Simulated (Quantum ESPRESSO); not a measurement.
# Bands by layer and vacuum level of bilayer T-TiS2, part 3 of 7

Aim: the bands that angle-resolved photoemission would see on bilayer T-TiS2, and the vacuum level.

Quantum ESPRESSO 7.5; DFT, PBEsol, plane waves, ultrasoft GBRV pseudopotentials, scalar-relativistic.

So far. Step 2 (The crystal that the slab is cut from: self-consistent …): The run ends at a pressure of -3.58 GPa, with forces up to 0.29 eV/Å.

The database entry behind the starting cell is an old determination (1949), so it need not match the best structure at ambient conditions.

### 4. Projected DOS and spectra

projwfc.x splits the states by atom and shell, which the spectra need, since each shell has its own cross section.

projwfc.in

```
&projwfc
  prefix = 'pes'
  outdir = './tmp'
  filpdos = 'pes'
  ngauss = 0
  degauss = 0.00735
  DeltaE = 0.05
  Emin = -22.28
  Emax = 19.72
/
```

Launch:

```
> OMP_NUM_THREADS=1 mpirun -n 4 projwfc.x -nk 4 -in projwfc.in > projwfc.out
```

The log of the run:

```text
[banner, memory and clock lines left out]
Program PROJWFC v.7.5 starts

          URL

     ./tmp/pes.save/

     IMPORTANT: XC functional enforced from input :
     Exchange-correlation= PBESOL
                           (   1   4  10   8   0   0   0)
     Any further DFT definition will be discarded
     Please, verify this is what you really want

     G-vector sticks info

     Check: negative core charge=   -0.000003

     negative rho (up, down):  1.479E-03 0.000E+00

     Gaussian broadening (read from input): ngauss,degauss=   0    0.007350

     Calling projwave ....

  Problem Sizes
  natomwfc =           18
  nbnd     =           24
  nkstot   =          100
  npwx     =         1681
  nkb      =           54

     Atomic states used for projection
     (read from pseudopotential files):

     state #   1: atom   1 (Ti ), wfc  1 (l=0 m= 1)
     state #   2: atom   1 (Ti ), wfc  2 (l=1 m= 1)
     state #   3: atom   1 (Ti ), wfc  2 (l=1 m= 2)
     state #   4: atom   1 (Ti ), wfc  2 (l=1 m= 3)
     state #   5: atom   1 (Ti ), wfc  3 (l=0 m= 1)
     state #   6: atom   1 (Ti ), wfc  4 (l=2 m= 1)
     state #   7: atom   1 (Ti ), wfc  4 (l=2 m= 2)
     state #   8: atom   1 (Ti ), wfc  4 (l=2 m= 3)
     state #   9: atom   1 (Ti ), wfc  4 (l=2 m= 4)
     state #  10: atom   1 (Ti ), wfc  4 (l=2 m= 5)
     state #  11: atom   2 (S  ), wfc  1 (l=0 m= 1)
     state #  12: atom   2 (S  ), wfc  2 (l=1 m= 1)
     state #  13: atom   2 (S  ), wfc  2 (l=1 m= 2)
     state #  14: atom   2 (S  ), wfc  2 (l=1 m= 3)
     state #  15: atom   3 (S  ), wfc  1 (l=0 m= 1)
     state #  16: atom   3 (S  ), wfc  2 (l=1 m= 1)
     state #  17: atom   3 (S  ), wfc  2 (l=1 m= 2)
     state #  18: atom   3 (S  ), wfc  2 (l=1 m= 3)

 k =   0.0000000000  0.0000000000  0.0000000000
==== e(   1) =   -49.65699 eV ====
     psi = 0.980*[#   1]+0.006*[#  12]+0.006*[#  16]+0.003*[#   5]+0.002*[#  11]
          +0.002*[#  15]
    |psi|^2 = 1.000
==== e(   2) =   -25.99206 eV ====
     psi = 0.989*[#   2]+0.004*[#  11]+0.004*[#  15]+0.001*[#  12]+0.001*[#  16]

    |psi|^2 = 0.999
==== e(   3) =   -25.94597 eV ====
     psi = 0.498*[#   3]+0.498*[#   4]
    |psi|^2 = 0.999
==== e(   4) =   -25.94597 eV ====
     psi = 0.498*[#   3]+0.498*[#   4]
    |psi|^2 = 0.999
==== e(   5) =    -6.01900 eV ====
     psi = 0.342*[#   5]+0.325*[#  11]+0.325*[#  15]+0.008*[#   1]
    |psi|^2 = 1.000
==== e(   6) =    -4.31143 eV ====
     psi = 0.492*[#  11]+0.492*[#  15]+0.009*[#   2]+0.002*[#  12]+0.002*[#  16]

    |psi|^2 = 0.996
==== e(   7) =     2.34571 eV ====
     psi = 0.390*[#  12]+0.390*[#  16]+0.117*[#   6]+0.045*[#   5]+0.021*[#  11]
          +0.021*[#  15]+0.010*[#   1]
    |psi|^2 = 0.994
==== e(   8) =     4.96631 eV ====
     psi = 0.170*[#   9]+0.170*[#  10]+0.130*[#  13]+0.130*[#  14]+0.130*[#  17]
          +0.130*[#  18]+0.062*[#   7]+0.062*[#   8]
    |psi|^2 = 0.984
==== e(   9) =     4.96631 eV ====
     psi = 0.170*[#   9]+0.170*[#  10]+0.130*[#  13]+0.130*[#  14]+0.130*[#  17]
          +0.130*[#  18]+0.062*[#   7]+0.062*[#   8]
    |psi|^2 = 0.984
==== e(  10) =     7.72110 eV ====
     psi = 0.492*[#  12]+0.492*[#  16]+0.002*[#   2]+0.002*[#  11]+0.002*[#  15]

    |psi|^2 = 0.990
==== e(  11) =     7.82123 eV ====
     psi = 0.247*[#  13]+0.247*[#  14]+0.247*[#  17]+0.247*[#  18]+0.001*[#   3]
          +0.001*[#   4]
    |psi|^2 = 0.991
==== e(  12) =     7.82123 eV ====
     psi = 0.247*[#  13]+0.247*[#  14]+0.247*[#  17]+0.247*[#  18]+0.001*[#   3]
          +0.001*[#   4]
    |psi|^2 = 0.991
==== e(  13) =     8.20322 eV ====
     psi = 0.323*[#   7]+0.323*[#   8]+0.154*[#   9]+0.154*[#  10]
    |psi|^2 = 0.957
==== e(  14) =     8.20322 eV ====
     psi = 0.323*[#   7]+0.323*[#   8]+0.154*[#   9]+0.154*[#  10]
    |psi|^2 = 0.957
==== e(  15) =     8.60528 eV ====
     psi = 0.830*[#   6]+0.058*[#  12]+0.058*[#  16]+0.004*[#   5]+0.001*[#  11]
          +0.001*[#  15]+0.001*[#   1]
    |psi|^2 = 0.953
==== e(  16) =    11.19734 eV ====
     psi = 0.156*[#   9]+0.156*[#  10]+0.118*[#  13]+0.118*[#  14]+0.118*[#  17]
          +0.118*[#  18]+0.091*[#   7]+0.091*[#   8]
    |psi|^2 = 0.968
[...]
psi = 0.156*[#   9]+0.156*[#  10]+0.118*[#  13]+0.118*[#  14]+0.118*[#  17]
          +0.118*[#  18]+0.091*[#   7]+0.091*[#   8]
[...]
psi = 0.003*[#  12]+0.003*[#  16]+0.002*[#  11]+0.002*[#  15]
[...]
psi = 0.544*[#   5]+0.136*[#  11]+0.136*[#  15]+0.039*[#  12]+0.039*[#  16]
          +0.001*[#   6]
[...]
psi = 0.048*[#   6]
[...]
psi = 0.017*[#   7]+0.017*[#   8]+0.004*[#   9]+0.004*[#  10]
[...]
psi = 0.017*[#   7]+0.017*[#   8]+0.004*[#   9]+0.004*[#  10]
[...]
k =   0.0000000000  0.0000000000  0.0998536728
[...]
psi = 0.979*[#   1]+0.007*[#  12]+0.007*[#  16]+0.003*[#   5]+0.002*[#  11]
          +0.002*[#  15]
[...]
psi = 0.989*[#   2]+0.004*[#  11]+0.004*[#  15]+0.001*[#  12]+0.001*[#  16]

[...]
psi = 0.498*[#   3]+0.498*[#   4]
[...]
psi = 0.498*[#   3]+0.498*[#   4]
[...]
psi = 0.333*[#   5]+0.326*[#  11]+0.326*[#  15]+0.008*[#   1]+0.003*[#  12]
          +0.003*[#  16]
[...]
+0.005*[#   5]
[...]
+0.029*[#  15]+0.010*[#   1]
[...]
+0.129*[#  18]+0.063*[#   7]+0.063*[#   8]
[...]
+0.129*[#  18]+0.063*[#   7]+0.063*[#   8]
[...]
+0.002*[#   5]+0.002*[#   2]
[...]
+0.001*[#   4]
[...]
+0.001*[#   4]
[...]
+0.001*[#  14]+0.001*[#  17]+0.001*[#  18]
[...]
+0.001*[#  14]+0.001*[#  17]+0.001*[#  18]
[...]
+0.009*[#  15]+0.002*[#   1]
[...]
+0.119*[#  18]+0.093*[#   7]+0.093*[#   8]
[...]
+0.119*[#  18]+0.093*[#   7]+0.093*[#   8]
[...]
psi = 0.008*[#   5]+0.004*[#  11]+0.004*[#  15]
[...]
psi = 0.041*[#   6]
[...]
psi = 0.015*[#   7]+0.015*[#   8]+0.004*[#   9]+0.004*[#  10]
[...]
psi = 0.015*[#   7]+0.015*[#   8]+0.004*[#   9]+0.004*[#  10]
[...]
k =   0.0000000000  0.0000000000  0.1997073456
[...]
+0.002*[#  15]
[...]
psi = 0.989*[#   2]+0.004*[#  11]+0.004*[#  15]
[...]
psi = 0.010*[#   7]+0.010*[#   8]+0.008*[#   9]+0.008*[#  10]
[...]
k =   0.0000000000  0.0962250449  0.1997073456
[...]
psi = 0.989*[#   2]+0.004*[#  11]+0.004*[#  15]
[...]
psi = 0.498*[#   3]+0.498*[#   4]
[...]
psi = 0.498*[#   3]+0.498*[#   4]
[...]
+0.024*[#   6]+0.006*[#  11]+0.006*[#  15]+0.003*[#   5]
[...]
+0.007*[#  11]+0.007*[#  15]+0.004*[#  12]+0.004*[#  16]
[...]
+0.006*[#  12]+0.006*[#  16]+0.004*[#  11]+0.004*[#  15]
[...]
+0.003*[#   7]+0.003*[#   8]+0.002*[#  11]+0.002*[#  15]
[...]
psi = 0.010*[#   7]+0.010*[#   8]+0.009*[#   9]+0.009*[#  10]
[...]
k =   0.0000000000  0.0962250449 -0.2995610184
[...]
psi = 0.989*[#   2]+0.004*[#  11]+0.004*[#  15]
[...]
psi = 0.498*[#   3]+0.498*[#   4]
[...]
psi = 0.498*[#   3]+0.498*[#   4]
[...]
+0.005*[#  11]+0.005*[#  15]+0.004*[#  12]+0.004*[#  16]
[...]
+0.003*[#  13]+0.003*[#  14]+0.003*[#  17]+0.003*[#  18]
[...]
psi = 0.002*[#  13]+0.002*[#  14]+0.002*[#  17]+0.002*[#  18]
[...]
psi = 0.009*[#   7]+0.009*[#   8]+0.009*[#   9]+0.009*[#  10]
[...]
k =   0.0000000000  0.1924500897  0.0000000000
[...]
psi = 0.485*[#   3]+0.485*[#   4]+0.022*[#   2]+0.002*[#   5]
[...]
psi = 0.498*[#   3]+0.498*[#   4]
[...]
+0.018*[#  15]+0.008*[#   1]+0.001*[#   3]+0.001*[#   4]
[...]
+0.010*[#  18]+0.010*[#   5]+0.006*[#  11]+0.006*[#  15]
[...]
psi = 0.002*[#  13]+0.002*[#  14]+0.002*[#  17]+0.002*[#  18]
[...]
psi = 0.029*[#   6]+0.006*[#   5]
[...]
k =   0.0000000000  0.1924500897  0.0998536728
[...]
psi = 0.498*[#   3]+0.498*[#   4]
[...]
psi = 0.001*[#   7]+0.001*[#   8]
[...]
k =   0.0000000000  0.1924500897  0.1997073456
[...]
psi = 0.498*[#   3]+0.498*[#   4]
[...]
psi = 0.001*[#   7]+0.001*[#   8]
[...]
psi = 0.031*[#   6]+0.006*[#   9]+0.006*[#  10]
[...]
psi = 0.012*[#   9]+0.012*[#  10]+0.003*[#   7]+0.003*[#   8]
[...]
k =   0.0000000000  0.1924500897 -0.2995610184
[...]
psi = 0.498*[#   3]+0.498*[#   4]
[...]
k =   0.0000000000  0.2886751346  0.0000000000
[...]
psi = 0.015*[#   6]+0.003*[#   9]+0.003*[#  10]
[...]
k =   0.0000000000  0.2886751346  0.0998536728
[...]
k =   0.0000000000  0.2886751346  0.1997073456
[...]
k =   0.0000000000  0.2886751346 -0.2995610184
[...]
psi = 0.002*[#   5]+0.001*[#   7]+0.001*[#   8]
[...]
k =   0.0000000000  0.3849001794  0.0000000000
[...]
k =   0.0000000000  0.3849001794  0.0998536728
[...]
k =   0.0000000000  0.3849001794  0.1997073456
[...]
k =   0.0000000000  0.3849001794 -0.2995610184
[...]
psi = 0.194*[#   6]+0.148*[#   7]+0.148*[#   8]+0.141*[#   9]+0.141*[#  
[... cut ...]
5]+0.005*[#  17]+0.005*[#  18]+0.001*[#   1]

[...]
psi = 0.002*[#   9]+0.002*[#  10]
[...]
k =   0.0000000000  0.4811252243 -0.0998536728
[...]
+0.002*[#  18]
[...]
+0.001*[#   1]
[...]
+0.001*[#   1]
[...]
+0.002*[#   5]
[...]
+0.001*[#   8]
[...]
psi = 0.004*[#   5]+0.001*[#   9]+0.001*[#  10]
[...]
k =   0.0000000000  0.4811252243 -0.1997073456
[...]
+0.002*[#  18]
[...]
+0.100*[#  18]+0.024*[#   9]+0.024*[#  10]
[...]
+0.002*[#  15]+0.001*[#  12]+0.001*[#  16]
[...]
+0.002*[#   8]
[...]
psi = 0.003*[#   7]+0.003*[#   8]+0.002*[#   9]+0.002*[#  10]
[...]
k =  -0.0833333333  0.2405626121 -0.0998536728
[...]
+0.002*[#  16]+0.001*[#  11]+0.001*[#  15]
[...]
+0.001*[#  17]+0.001*[#  18]
[...]
+0.002*[#   3]+0.002*[#   4]
[...]
+0.002*[#   3]+0.002*[#   4]
[...]
+0.001*[#   1]
[...]
+0.021*[#   7]+0.021*[#   8]+0.003*[#   1]
[...]
+0.006*[#  13]+0.006*[#  14]+0.006*[#  17]+0.006*[#  18]
[...]
+0.009*[#  16]+0.002*[#   5]+0.002*[#  11]+0.002*[#  15]
[...]
+0.033*[#  16]+0.002*[#  11]+0.002*[#  15]+0.001*[#   5]
[...]
+0.005*[#   6]+0.004*[#  11]+0.004*[#  15]
[...]
+0.011*[#   6]+0.010*[#  11]+0.010*[#  15]+0.001*[#   5]
[...]
+0.005*[#  18]+0.002*[#  12]+0.002*[#  16]
[...]
+0.005*[#   9]+0.005*[#  10]
[...]
+0.008*[#  13]+0.008*[#  14]+0.008*[#  17]+0.008*[#  18]+0.007*[#   6]
          +0.004*[#   7]+0.004*[#   8]+0.002*[#   9]+0.002*[#  10]+0.001*[#   1]

[...]
+0.008*[#  17]+0.008*[#  18]+0.008*[#  12]+0.008*[#  16]+0.005*[#   7]
          +0.005*[#   8]+0.003*[#   6]+0.003*[#   9]+0.003*[#  10]
[...]
+0.002*[#  11]+0.002*[#  12]+0.002*[#  15]+0.002*[#  16]+0.002*[#  13]
          +0.002*[#  14]+0.002*[#  17]+0.002*[#  18]
[...]
psi = 0.006*[#   9]+0.006*[#  10]+0.003*[#   6]+0.001*[#   5]
    |psi|^2 = 0.022

 k =  -0.0833333333  0.2405626121 -0.1997073456
==== e(   1) =   -49.65199 eV ====
     psi = 0.980*[#   1]+0.005*[#  12]+0.005*[#  16]+0.002*[#  13]+0.002*[#  14]
          +0.002*[#  17]+0.002*[#  18]+0.001*[#  11]+0.001*[#  15]
    |psi|^2 = 1.000
==== e(   2) =   -25.99842 eV ====
     psi = 0.493*[#   3]+0.493*[#   4]+0.003*[#   2]+0.002*[#   5]+0.002*[#  12]
          +0.002*[#  16]+0.001*[#  11]+0.001*[#  15]
    |psi|^2 = 0.999
==== e(   3) =   -25.98151 eV ====
     psi = 0.983*[#   2]+0.003*[#   3]+0.003*[#   4]+0.002*[#  11]+0.002*[#  15]
          +0.001*[#  13]+0.001*[#  14]+0.001*[#  17]+0.001*[#  18]
    |psi|^2 = 0.999
==== e(   4) =   -25.95982 eV ====
     psi = 0.496*[#   3]+0.496*[#   4]+0.003*[#   2]+0.001*[#  13]+0.001*[#  14]
          +0.001*[#  17]+0.001*[#  18]
    |psi|^2 = 0.999
==== e(   5) =    -5.24759 eV ====
     psi = 0.361*[#  11]+0.361*[#  15]+0.230*[#   5]+0.009*[#  12]+0.009*[#  16]
          +0.005*[#   1]+0.004*[#  13]+0.004*[#  14]+0.004*[#  17]+0.004*[#  18]
          +0.002*[#   3]+0.002*[#   4]
    |psi|^2 = 0.999
==== e(   6) =    -4.53332 eV ====
     psi = 0.461*[#  11]+0.461*[#  15]+0.012*[#   5]+0.011*[#   7]+0.011*[#   8]
          +0.006*[#  12]+0.006*[#  16]+0.005*[#   2]+0.004*[#   9]+0.004*[#  10]
          +0.003*[#  13]+0.003*[#  14]+0.003*[#  17]+0.003*[#  18]
    |psi|^2 = 0.998
==== e(   7) =     3.46603 eV ====
     psi = 0.257*[#  12]+0.257*[#  16]+0.061*[#  13]+0.061*[#  14]+0.061*[#  17]
          +0.061*[#  18]+0.050*[#   9]+0.050*[#  10]+0.048*[#   6]+0.021*[#   5]
          +0.015*[#   7]+0.015*[#   8]+0.014*[#  11]+0.014*[#  15]+0.002*[#   1]
          +0.001*[#   3]+0.001*[#   4]
    |psi|^2 = 0.989
==== e(   8) =     4.29526 eV ====
     psi = 0.182*[#  12]+0.182*[#  16]+0.079*[#   6]+0.072*[#   9]+0.072*[#  10]
          +0.062*[#  13]+0.062*[#  14]
```

Run time: 1.7 s. Hardware: 4 MPI ranks of Intel Xeon Platinum 8488C (Sapphire Rapids), shared host; 5.5 s of CPU time.

This step gave:

```yaml
zero_of_energy: Fermi level
share_of_occupied_states_in_no_projected_shell: 0.0119 of the occupied states in the window
dos_at_the_fermi_level: 0.5229 states/eV/cell
```

Recipe: projected DOS times atomic cross section and asymmetry factor (unpolarised light, 54.7° from the beam), occupied states only, Fermi edge at 20 K, a Lorentzian width of 0.1 eV growing by 0.05 eV per eV of binding energy, and a resolution of 0.45 eV. Curves are cut 10 eV under the photon energy, above any shell that the free atom's threshold puts out of reach, or at the lower edge of the window: 10.9 eV at 21.2 eV, 15.5 eV at 40.8 eV, 15.5 eV at 1486.7 eV and 15.5 eV at 9251.7 eV. Matrix elements of the solid and inelastic losses aren't modelled, nor non-dipole terms, which matter above 3 keV.

Share of each shell in the spectrum's area (%), by photon energy:

| shell | 21.2 eV | 40.8 eV | 1486.7 eV | 9251.7 eV |
| --- | --- | --- | --- | --- |
| Ti 4s | 0.1 | 0.5 | 2.0 | 4.1 |
| Ti 3d | 36.4 | 68.9 | 3.4 | 0.2 |
| S 3s | 0.0 | 11.7 | 57.4 | 85.1 |
| S 3p | 63.4 | 18.9 | 37.0 | 10.4 |

Cross sections used, in Mb an electron:

| shell | 21.2 eV | 40.8 eV | 1486.7 eV | 9251.7 eV |
| --- | --- | --- | --- | --- |
| Ti 4s | 0.081 | 0.061 | 2.3e-4 | 3.3e-6 |
| Ti 3d | 2.5 | 2.0 | 9.2e-5 | 4.2e-8 |
| S 3s | - | 0.21 | 9.8e-4 | 1.0e-5 |
| S 3p | 1.1 | 0.14 | 2.5e-4 | 5.0e-7 |

The DOS rests on a finite mesh, so a small value at the Fermi level is uncertain. At the Fermi level the DOS is 0.52 states/eV a cell, and on the broadened curves Ti 3d holds 47 % of the total there.

(Continued in part 4 of 7.)

[Logs are printed without paths, hosts, clocks, repeated set-up lines and the standing remarks that a program may print on its own settings, such as how far it seeks lower states.]

[Hosts, paths, dates, database ids (printed as entryN), source tags and the programs' standing remarks are cut or masked in the printed files.]

[Maps of the electrostatic potential energy from the unnamed code leave out the sawtooth potential of an applied field or a dipole correction, so their vacuum need not be flat; work functions include it.]
